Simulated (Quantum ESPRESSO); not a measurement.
# Energy-loss spectra of AgI at finite momentum, part 2 of 2

What would EELS show for AgI at finite q? The cell comes from an older database entry, whose edges can differ from later determinations, mostly by under a per cent.

Quantum ESPRESSO 7.5; DFT, PBE, plane waves with norm-conserving potentials (PseudoDojo), scalar-relativistic, Liouville-Lanczos linear response at finite momentum transfer.

So far. Step 2 (Ground state): There is a gap, 1.34 eV on this mesh (points off the mesh can give less).

The database entry behind the starting cell differs from later determinations by our own check (about 0.3 % short), so it need not match the best structure at ambient conditions.

## (4) Loss function, TDDFT (continued)

|q| = 0.30 Å⁻¹. The momentum lies along (1.00, 0.00, 0.00); sum at mesh points, not converged in k. The loss function −Im 1/ε(q,E), q = 0.30 Å⁻¹ by energy loss; read off at these points:

energy loss (eV), loss function −Im 1/ε(q,E), q = 0.30 Å⁻¹ and a bar:
```
        0       0.00 
        1       0.00 
        2       0.00 
        3       0.01 
        4       0.01 
        5       0.02 
        6       0.04 #
        7       0.17 ####
        8       0.27 #######
        9       0.36 #########
       10       0.45 ###########
       11       0.55 ##############
       12       0.67 #################
       13       0.80 ####################
       14       0.94 #######################
       15       1.08 ###########################
       16       1.18 #############################
       17       1.21 ##############################
       18       1.17 #############################
       19       1.06 ##########################
       20       0.93 #######################
       21       0.81 ####################
       22       0.70 #################
       23       0.62 ###############
       24       0.55 ##############
       25       0.50 ############
       26       0.46 ###########
       27       0.43 ###########
       28       0.40 ##########
       29       0.37 #########
       30       0.34 ########
       31       0.32 ########
       32       0.30 #######
       33       0.28 #######
       34       0.26 ######
       35       0.25 ######
       36       0.24 ######
       37       0.24 ######
       38       0.23 ######
       39       0.23 ######
       40       0.22 ######
```

The loss function −Im 1/ε(q,E), q = 0.30 Å⁻¹ has its highest peak at 17.0 eV.

## (5) Loss function, RPA

Contents of eels.in:

```
&lr_input
  prefix = 'x'
  outdir = './tmp'
  restart = .false.
/
&lr_control
  calculator = 'lanczos'
  itermax = 300
  q1 = 0.21854
  q2 = 0.0
  q3 = 0.0
  approximation = 'RPA_with_CLFE'
  pseudo_hermitian = .true.
/
```

Contents of spectrum.in:

```
&lr_input
  prefix = 'x'
  outdir = './tmp'
  eels = .true.
  itermax0 = 300
  itermax = 20000
  extrapolation = 'osc'
  epsil = 0.02205
  units = 1
  start = 0.0
  end = 40
  increment = 0.08
/
```

The run is started by

```sh
> mpirun -n 4 turbo_eels.x -nk 4 -in eels.in
> turbo_spectrum.x -in spectrum.in
```

The log of the run:

```text
[banner, memory and clock lines left out]

     IMPORTANT: XC functional enforced from input :
     Exchange-correlation= PBE
                           (   1   4   3   4   0   0   0)
     Any further DFT definition will be discarded

     G-vector sticks info

     I. Timrov, N. Vast, R. Gebauer, and S. Baroni,
     Electron energy loss and inelastic x-ray scattering cross sections
     from time-dependent density-functional perturbation theory
     Phys. Rev. B 88, 064301 (2013); ibid. 91, 139901 (2015).

     I. Timrov, N. Vast, R. Gebauer, and S. Baroni,
[...]
Lanczos iteration:    299
     alpha(00000299)=  0.000000
     beta (00000299)= 47.890590
     gamma(00000299)= 47.890590
     z1=       1  0.000000000000000E+00  0.000000000000000E+00

     Lanczos iteration:    300
     alpha(00000300)=  0.000000
     beta (00000300)= 48.441647
     gamma(00000300)= 48.441647
     z1=       1 -0.789219815189016E-02 -0.298510622823026E-13
     End of Lanczos iterations

     Finished linear response calculation...

                                        0.00s GPU  (     150 calls)
                                        0.00s GPU  (    2850 calls)

     US routines

     EELS routines
                                        0.00s GPU  (     150 calls)
```

The job ended after 8 min (4 MPI ranks of Arm Neoverse V2, shared host; peak memory 0.37 GiB).

Numbers from this step:

```
f-sum rule violated by                                    : 55.41 %
centre of weight of the strongest loss peak in the window : 17.09 eV
```

|q| = 0.30 Å⁻¹. The momentum lies along (1.00, 0.00, 0.00); sum at mesh points, not converged in k. Table of loss function −Im 1/ε(q,E), q = 0.30 Å⁻¹ by energy loss; read off at these points:

energy loss (eV), loss function −Im 1/ε(q,E), q = 0.30 Å⁻¹ and a bar:
```
        0       0.00 
        1       0.00 
        2       0.00 
        3       0.01 
        4       0.01 
        5       0.02 
        6       0.04 #
        7       0.17 ####
        8       0.28 #######
        9       0.37 ##########
       10       0.46 ############
       11       0.55 ###############
       12       0.66 #################
       13       0.78 ####################
       14       0.90 ########################
       15       1.02 ###########################
       16       1.11 #############################
       17       1.14 ##############################
       18       1.11 #############################
       19       1.02 ###########################
       20       0.90 ########################
       21       0.79 #####################
       22       0.68 ##################
       23       0.60 ################
       24       0.54 ##############
       25       0.49 #############
       26       0.45 ############
       27       0.42 ###########
       28       0.40 ##########
       29       0.37 ##########
       30       0.35 #########
       31       0.33 #########
       32       0.30 ########
       33       0.28 #######
       34       0.27 #######
       35       0.25 #######
       36       0.24 ######
       37       0.23 ######
       38       0.22 ######
       39       0.22 ######
       40       0.21 ######
```

The centre of weight of the strongest loss peak stays at 17.1 eV, at about the same cost.

## (6) Results

```yaml
centre_of_weight_of_the_strongest_loss_peak_in_the_window: 17.1 eV
centre_of_weight_of_the_strongest_loss_peak_in_the_window: 17.1 eV
```

**Reading.** The centre of weight of the loss peak changes by under 1 % in “loss function, RPA”. At q = 0.30 Å⁻¹ the loss function has distinct maxima near 16.9 eV. Heights and fine structure depend on the k-mesh and the broadening typed, and on the length of the Lanczos chain. Spin-orbit coupling is left out although heavy atoms are present. The window ends at 40 eV, and stronger loss can lie above it. Excitons are missing, and the PBE gap shifts the onset of loss.

[Machine, clock, banner and «Message from routine» lines are left out of the logs.]

[Logs are printed without paths, hosts, clocks, repeated set-up lines and the standing remarks that a program may print on its own settings, such as how far it seeks lower states.]

[Hosts, paths, dates, database ids (printed as entryN), source tags and the programs' standing remarks are cut or masked in the printed files.]
